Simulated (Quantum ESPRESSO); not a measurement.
# Magnetic state of YFe2Si2 from several starts, part 3 of 3

Does YFe2Si2 prefer parallel or opposed moments, or none?

Quantum ESPRESSO 7.5; PBEsol; plane waves with GBRV 1.5 PBEsol potentials, no spin-orbit coupling.

So far. Step 6 (The states side by side): An order is kept where moments of 0.15 μB or more survive with the typed signs; meshes match where a doubled cell samples the same k points as the first cell.

### Step 7. The lowest state again, with its states saved

File pw.in:

```
&CONTROL
  calculation = 'scf'
  prefix = 'pwscf'
  outdir = './tmp'
  pseudo_dir = './pseudo'
  disk_io = 'low'
/
&SYSTEM
  ibrav = 0
  celldm(1) = 8
  nat = 10
  ntyp = 4
  ecutwfc = 40
  ecutrho = 280
  nbnd = 70
  occupations = 'smearing'
  smearing = 'fd'
  degauss = 0.00734986
  nspin = 2
  starting_magnetization(1) = 0
  starting_magnetization(2) = 0.175
  starting_magnetization(3) = -0.175
  starting_magnetization(4) = 0
/
&ELECTRONS
  conv_thr = 2d-08
  electron_maxstep = 150
  mixing_beta = 0.3
/
ATOMIC_SPECIES
Y      88.9058 y_pbesol_v1.4.uspp.F.UPF
Fe1    55.8450 fe_pbesol_v1.5.uspp.F.UPF
Fe2    55.8450 fe_pbesol_v1.5.uspp.F.UPF
Si     28.0850 si_pbesol_v1.uspp.F.UPF
CELL_PARAMETERS alat
  -0.9266744483634    0.9266744483634    2.3505830832689
   0.0000000000000    0.0000000000000    2.3505830832689
   0.0000000000000    0.9266744483634    0.0000000000000
ATOMIC_POSITIONS crystal
Y       0.0000000000    0.0000000000    0.0000000000
Y       0.5000000000    0.0000000000    0.0000000000
Fe1     0.0000000000    0.2500000000    0.5000000000
Fe2     0.5000000000    0.2500000000    0.5000000000
Fe1     0.5000000000    0.7500000000    0.5000000000
Fe2     0.0000000000    0.7500000000    0.5000000000
Si      0.0000000000    0.6373464200    0.0000000000
Si      0.5000000000    0.6373464200    0.0000000000
Si      0.0000000000    0.3626535800    0.0000000000
Si      0.5000000000    0.3626535800    0.0000000000
K_POINTS automatic
5 10 10 0 0 0
```

On the command line:

```sh
OMP_NUM_THREADS=1 mpirun -n 4 pw.x -nk 4 -in pw.in > pw.out
```

Output:

```text
     [... lines left out ...]
Program PWSCF v.7.5 starts
     [... lines left out ...]
     number of atoms/cell      =           10
     [... lines left out ...]
     number of electrons       =       102.00
     number of Kohn-Sham states=           70
     kinetic-energy cutoff     =      40.0000  Ry
     charge density cutoff     =     280.0000  Ry
     scf convergence threshold =      2.0E-08
     [... lines left out ...]
     16 Sym. Ops., with inversion, found ( 8 have fractional translation)
     [... lines left out ...]
     number of k points=    63  Fermi-Dirac smearing, width (Ry)=  0.0073
     [... lines left out ...]
     iteration # 24     ecut=    40.00 Ry     beta= 0.30
     [... lines left out ...]
     Magnetic moment per site  (integrated on atomic sphere of radius R)
     atom   1 (R=0.301)  charge=  8.8977  magn= -0.0001
     atom   2 (R=0.301)  charge=  8.8977  magn= -0.0001
     atom   3 (R=0.220)  charge= 14.0406  magn=  0.3511
     atom   4 (R=0.220)  charge= 14.0406  magn= -0.3477
     atom   5 (R=0.220)  charge= 14.0406  magn=  0.3511
     atom   6 (R=0.220)  charge= 14.0406  magn= -0.3477
     atom   7 (R=0.220)  charge=  1.6898  magn=  0.0126
     atom   8 (R=0.220)  charge=  1.6898  magn= -0.0128
     atom   9 (R=0.220)  charge=  1.6898  magn= -0.0128
     atom  10 (R=0.220)  charge=  1.6898  magn=  0.0126
     [... lines left out ...]
     the Fermi energy is    12.9746 ev
!    total energy              =   -1224.88025170 Ry
     estimated scf accuracy    <       0.00000002 Ry
     smearing contrib. (-TS)   =      -0.02221131 Ry
     [... lines left out ...]
     total magnetization       =     0.01 Bohr mag/cell
     absolute magnetization    =     1.61 Bohr mag/cell
     convergence has been achieved in  24 iterations
```

Elapsed: 12 min, on 4 MPI ranks of Intel Xeon Platinum 8375C at 2.90GHz (Ice Lake), shared host; peak memory 1.6 GiB; 47 min of CPU time.

Read from the output:

| Quantity | Value |
| --- | --- |
| smearing term TS | 0.3022 eV |
| magnetization | 0.006 μB |
| absolute magnetization | 1.614 μB |
| final state | antiferromagnetic |
| largest moment | 0.3511 μB |

### Step 8. Another way to count moments

projwfc.x projects the saved states on orthogonalised atomic orbitals of the pseudopotential files.

Output:

```text
[banner, memory and clock lines left out]
Program PROJWFC v.7.5 starts

     [... lines left out ...]
     IMPORTANT: XC functional enforced from input :
     Exchange-correlation= PBESOL
                           (   1   4  10   8   0   0   0)
     Any further DFT definition will be discarded
     Please, verify this is what you really want

     G-vector sticks info

     Check: negative core charge=   -0.000024

     Gaussian broadening (read from input): ngauss,degauss=   0    0.010000

     Calling projwave ....

  Problem Sizes
  natomwfc =           94
  nbnd     =           70
  nkstot   =          126
  npwx     =         4477
  nkb      =          180

     Atomic states used for projection
     (read from pseudopotential files):

     state #   1: atom   1 (Y  ), wfc  1 (l=0 m= 1)
     state #   2: atom   1 (Y  ), wfc  2 (l=1 m= 1)
     state #   3: atom   1 (Y  ), wfc  2 (l=1 m= 2)
     state #   4: atom   1 (Y  ), wfc  2 (l=1 m= 3)
     state #   5: atom   1 (Y  ), wfc  3 (l=2 m= 1)
     state #   6: atom   1 (Y  ), wfc  3 (l=2 m= 2)
     state #   7: atom   1 (Y  ), wfc  3 (l=2 m= 3)
     state #   8: atom   1 (Y  ), wfc  3 (l=2 m= 4)
     state #   9: atom   1 (Y  ), wfc  3 (l=2 m= 5)
     state #  10: atom   1 (Y  ), wfc  4 (l=0 m= 1)
     state #  11: atom   1 (Y  ), wfc  5 (l=1 m= 1)
     state #  12: atom   1 (Y  ), wfc  5 (l=1 m= 2)
     state #  13: atom   1 (Y  ), wfc  5 (l=1 m= 3)
     state #  14: atom   2 (Y  ), wfc  1 (l=0 m= 1)
     state #  15: atom   2 (Y  ), wfc  2 (l=1 m= 1)
     state #  16: atom   2 (Y  ), wfc  2 (l=1 m= 2)
     state #  17: atom   2 (Y  ), wfc  2 (l=1 m= 3)
     state #  18: atom   2 (Y  ), wfc  3 (l=2 m= 1)
     state #  19: atom   2 (Y  ), wfc  3 (l=2 m= 2)
     state #  20: atom   2 (Y  ), wfc  3 (l=2 m= 3)
     state #  21: atom   2 (Y  ), wfc  3 (l=2 m= 4)
     state #  22: atom   2 (Y  ), wfc  3 (l=2 m= 5)
     state #  23: atom   2 (Y  ), wfc  4 (l=0 m= 1)
     state #  24: atom   2 (Y  ), wfc  5 (l=1 m= 1)
     state #  25: atom   2 (Y  ), wfc  5 (l=1 m= 2)
     state #  26: atom   2 (Y  ), wfc  5 (l=1 m= 3)
     state #  27: atom   3 (Fe1), wfc  1 (l=0 m= 1)
     state #  28: atom   3 (Fe1), wfc  2 (l=1 m= 1)
     state #  29: atom   3 (Fe1), wfc  2 (l=1 m= 2)
     state #  30: atom   3 (Fe1), wfc  2 (l=1 m= 3)
     state #  31: atom   3 (Fe1), wfc  3 (l=2 m= 1)
     state #  32: atom   3 (Fe1), wfc  3 (l=2 m= 2)
     state #  33: atom   3 (Fe1), wfc  3 (l=2 m= 3)
     state #  34: atom   3 (Fe1), wfc  3 (l=2 m= 4)
     state #  35: atom   3 (Fe1), wfc  3 (l=2 m= 5)
     state #  36: atom   3 (Fe1), wfc  4 (l=0 m= 1)
     state #  37: atom   3 (Fe1), wfc  5 (l=1 m= 1)
     state #  38: atom   3 (Fe1), wfc  5 (l=1 m= 2)
     state #  39: atom   3 (Fe1), wfc  5 (l=1 m= 3)
     state #  40: atom   4 (Fe2), wfc  1 (l=0 m= 1)
[...]
state #  67: atom   6 (Fe2), wfc  2 (l=1 m= 1)
     state #  68: atom   6 (Fe2), wfc  2 (l=1 m= 2)
     state #  69: atom   6 (Fe2), wfc  2 (l=1 m= 3)
     state #  70: atom   6 (Fe2), wfc  3 (l=2 m= 1)
     state #  71: atom   6 (Fe2), wfc  3 (l=2 m= 2)
     state #  72: atom   6 (Fe2), wfc  3 (l=2 m= 3)
     state #  73: atom   6 (Fe2), wfc  3 (l=2 m= 4)
     state #  74: atom   6 (Fe2), wfc  3 (l=2 m= 5)
     state #  75: atom   6 (Fe2), wfc  4 (l=0 m= 1)
     state #  76: atom   6 (Fe2), wfc  5 (l=1 m= 1)
     state #  77: atom   6 (Fe2), wfc  5 (l=1 m= 2)
     state #  78: atom   6 (Fe2), wfc  5 (l=1 m= 3)
     state #  79: atom   7 (Si ), wfc  1 (l=0 m= 1)
     state #  80: atom   7 (Si ), wfc  2 (l=1 m= 1)
     state #  81: atom   7 (Si ), wfc  2 (l=1 m= 2)
     state #  82: atom   7 (Si ), wfc  2 (l=1 m= 3)
     state #  83: atom   8 (Si ), wfc  1 (l=0 m= 1)
     state #  84: atom   8 (Si ), wfc  2 (l=1 m= 1)
     state #  85: atom   8 (Si ), wfc  2 (l=1 m= 2)
     state #  86: atom   8 (Si ), wfc  2 (l=1 m= 3)
     state #  87: atom   9 (Si ), wfc  1 (l=0 m= 1)
     state #  88: atom   9 (Si ), wfc  2 (l=1 m= 1)
[...]
polarization =  -0.0001, s = -0.0000, p = -0.0000, d = -0.0001,
     Atom #   2: total charge =  11.2257, s =  2.2879, p =  6.9469, d =  1.9910,
                 spin up      =   5.6128, s =  1.1439,
                 spin up      =   5.6128, p =  3.4734, pz=  1.1589, px=  1.1573, py=  1.1573,
                 spin up      =   5.6128, d =  0.9954, dz2=  0.1593, dxz=  0.2253, dyz=  0.2253, dx2-y2=  0.2047, dxy=  0.1808,
                 spin down    =   5.6129, s =  1.1440,
                 spin down    =   5.6129, p =  3.4734, pz=  1.1590, px=  1.1572, py=  1.1572,
                 spin down    =   5.6129, d =  0.9955, dz2=  0.1594, dxz=  0.2253, dyz=  0.2253, dx2-y2=  0.2047, dxy=  0.1808,
                 polarization =  -0.0001, s = -0.0000, p = -0.0000, d = -0.0001,
     Atom #   3: total charge =  16.3864, s =  2.3569, p =  7.3446, d =  6.6850,
                 spin up      =   8.3841, s =  1.1793,
                 spin up      =   8.3841, p =  3.6737, pz=  1.2132, px=  1.2302, py=  1.2302,
                 spin up      =   8.3841, d =  3.5311, dz2=  0.6844, dxz=  0.7432, dyz=  0.7432, dx2-y2=  0.7926, dxy=  0.5678,
                 spin down    =   8.0023, s =  1.1776,
                 spin down    =   8.0023, p =  3.6709, pz=  1.2089, px=  1.2310, py=  1.2310,
                 spin down    =   8.0023, d =  3.1538, dz2=  0.6379, dxz=  0.6281, dyz=  0.6281, dx2-y2=  0.7142, dxy=  0.5455,
                 polarization =   0.3818, s =  0.0018, p =  0.0027, d =  0.3773,
     Atom #   4: total charge =  16.3864, s =  2.3569, p =  7.3445, d =  6.6850,
                 spin up      =   8.0041, s =  1.1776,
                 spin up      =   8.0041, p =  3.6709, pz=  1.2089, px=  1.2310, py=  1.2310,
                 spin up      =   8.0041, d =  3.1557, dz2=  0.6381, dxz=  0.6287, dyz=  0.6287, dx2-y2=  0.7146, dxy=  0.5456,
                 spin down    =   8.3822, s =  1.1793,
                 spin down    =   8.3822, p =  3.6736, pz=  1.2131, px=  1.2302, py=  1.2302,
                 spin down    =   8.3822, d =  3.5293, dz2=  0.6841, dxz=  0.7427, dyz=  0.7427, dx2-y2=  0.7922, dxy=  0.5676,
                 polarization =  -0.3781, s = -0.0018, p = -0.0027, d = -0.3736,
     Atom #   5: total charge =  16.3864, s =  2.3569, p =  7.3446, d =  6.6850,
                 spin up      =   8.3841, s =  1.1793,
                 spin up      =   8.3841, p =  3.6737, pz=  1.2132, px=  1.2302, py=  1.2302,
                 spin up      =   8.3841, d =  3.5311, dz2=  0.6844, dxz=  0.7432, dyz=  0.7432, dx2-y2=  0.7926, dxy=  0.5678,
                 spin down    =   8.0023, s =  1.1776,
                 spin down    =   8.0023, p =  3.6709, pz=  1.2089, px=  1.2310, py=  1.2310,
                 spin down    =   8.0023, d =  3.1538, dz2=  0.6379, dxz=  0.6281, dyz=  0.6281, dx2-y2=  0.7142, dxy=  0.5455,
                 polarization =   0.3818, s =  0.0018, p =  0.0027, d =  0.3773,
     Atom #   6: total charge =  16.3864, s =  2.3569, p =  7.3445, d =  6.6850,
                 spin up      =   8.0041, s =  1.1776,
                 spin up      =   8.0041, p =  3.6709, pz=  1.2089, px=  1.2310, py=  1.2310,
                 spin up      =   8.0041, d =  3.1557, dz2=  0.6381, dxz=  0.6287, dyz=  0.6287, dx2-y2=  0.7146, dxy=  0.5456,
                 spin down    =   8.3822, s =  1.1793,
                 spin down    =   8.3822, p =  3.6736, pz=  1.2131, px=  1.2302, py=  1.2302,
                 spin down    =   8.3822, d =  3.5293, dz2=  0.6841, dxz=  0.7427, dyz=  0.7427, dx2-y2=  0.7922, dxy=  0.5676,
                 polarization =  -0.3781, s = -0.0018, p = -0.0027, d = -0.3736,
     Atom #   7: total charge =   3.3301, s =  0.9042, p =  2.4259, d =  0.0000,
                 spin up      =   1.6815, s =  0.4541,
                 spin up      =   1.6815, p =  1.2274, pz=  0.3877, px=  0.4198, py=  0.4198,
                 spin up      =   1.6815, d =  0.0000, dz2=  0.0000, dxz=  0.0000, dyz=  0.0000, dx2-y2=  0.0000, dxy=  0.0000,
                 spin down    =   1.6486, s =  0.4501,
                 spin down    =   1.6486, p =  1.1986, pz=  0.3837, px=  0.4075, py=  0.4075,
                 spin down    =   1.6486, d =  0.0000, dz2=  0.0000, dxz=  0.0000, dyz=  0.0000, dx2-y2=  0.0000, dxy=  0.0000,
                 polarization =   0.0329, s =  0.0041, p =  0.0288, d =  0.0000,
     Atom #   8: total charge =   3.3301, s =  0.9042, p =  2.4259, d =  0.0000,
                 spin up      =   1.6484, s =  0.4500,
                 spin up      =   1.6484, p =  1.1984, pz=  0.3836, px=  0.4074, py=  0.4074,
                 spin up      =   1.6484, d =  0.0000, dz2=  0.0000, dxz=  0.0000, dyz=  0.0000, dx2-y2=  0.0000, dxy=  0.0000,
                 spin down    =   1.6817, s =  0.4542,
                 spin down    =   1.6817, p =  1.2276, pz=  0.3877, px=  0.4199, py=  0.4199,
                 spin down
```

Run time: 8.9 s. Hardware: 4 MPI ranks; peak memory 0.57 GiB; 36 s of CPU time.

| atom | moment in the sphere (μB) | Löwdin moment (μB) | Löwdin charge (e) |
| --- | --- | --- | --- |
| Y1 | 0.000 | 0.000 | 11.226 |
| Y2 | 0.000 | 0.000 | 11.226 |
| Fe3 | 0.351 | 0.382 | 16.386 |
| Fe4 | -0.348 | -0.378 | 16.386 |
| Fe5 | 0.351 | 0.382 | 16.386 |
| Fe6 | -0.348 | -0.378 | 16.386 |
| Si7 | 0.013 | 0.033 | 3.330 |
| Si8 | -0.013 | -0.033 | 3.330 |
| Si9 | -0.013 | -0.033 | 3.330 |
| Si10 | 0.013 | 0.033 | 3.330 |

### Step 9. Summary of results

| Quantity | Value |
| --- | --- |
| lowest state found | antiferromagnetic (from antiferro q=(1/2,1/2,1/2) +-+-) |
| largest site moment | 0.349 μB |
| next state with moments | ferromagnetic, 0.894 meV a seeded atom higher |
| state without moments | 1.12 meV a seeded atom higher |

What this shows: The two lowest states lie so close that the mesh, the smearing, the functional or spin–orbit coupling could swap them. At this level spin polarisation gains little. The smearing terms TS of the orders run from 76 to 78 meV a seeded atom, so the differences would change at a smaller width: an order with a larger TS is lowered more by the smearing. 1 start lost its moments. The largest moment reads 0.35 μB in the sphere and 0.38 μB by Löwdin projection; a site moment hangs on how space is shared out. Only these 4 starts were compared; other wavevectors, canted and longer-period orders were not. Energies are free energies at an electronic temperature of 1160 K, which lowers moments and differences where the moments are itinerant.

[Logs and program files are shortened in this print: banners, set-up blocks, solver, clock and traceback lines can be left out without a mark of their own.]

[Logs are printed without paths, hosts, clocks, repeated set-up lines and the standing remarks that a program may print on its own settings, such as how far it seeks lower states.]

[Hosts, paths, dates, database ids (printed as entryN), source tags and the programs' standing remarks are cut or masked in the printed files.]

[Where a cell is said to come from a database of computed structures, the database is the Materials Project.]
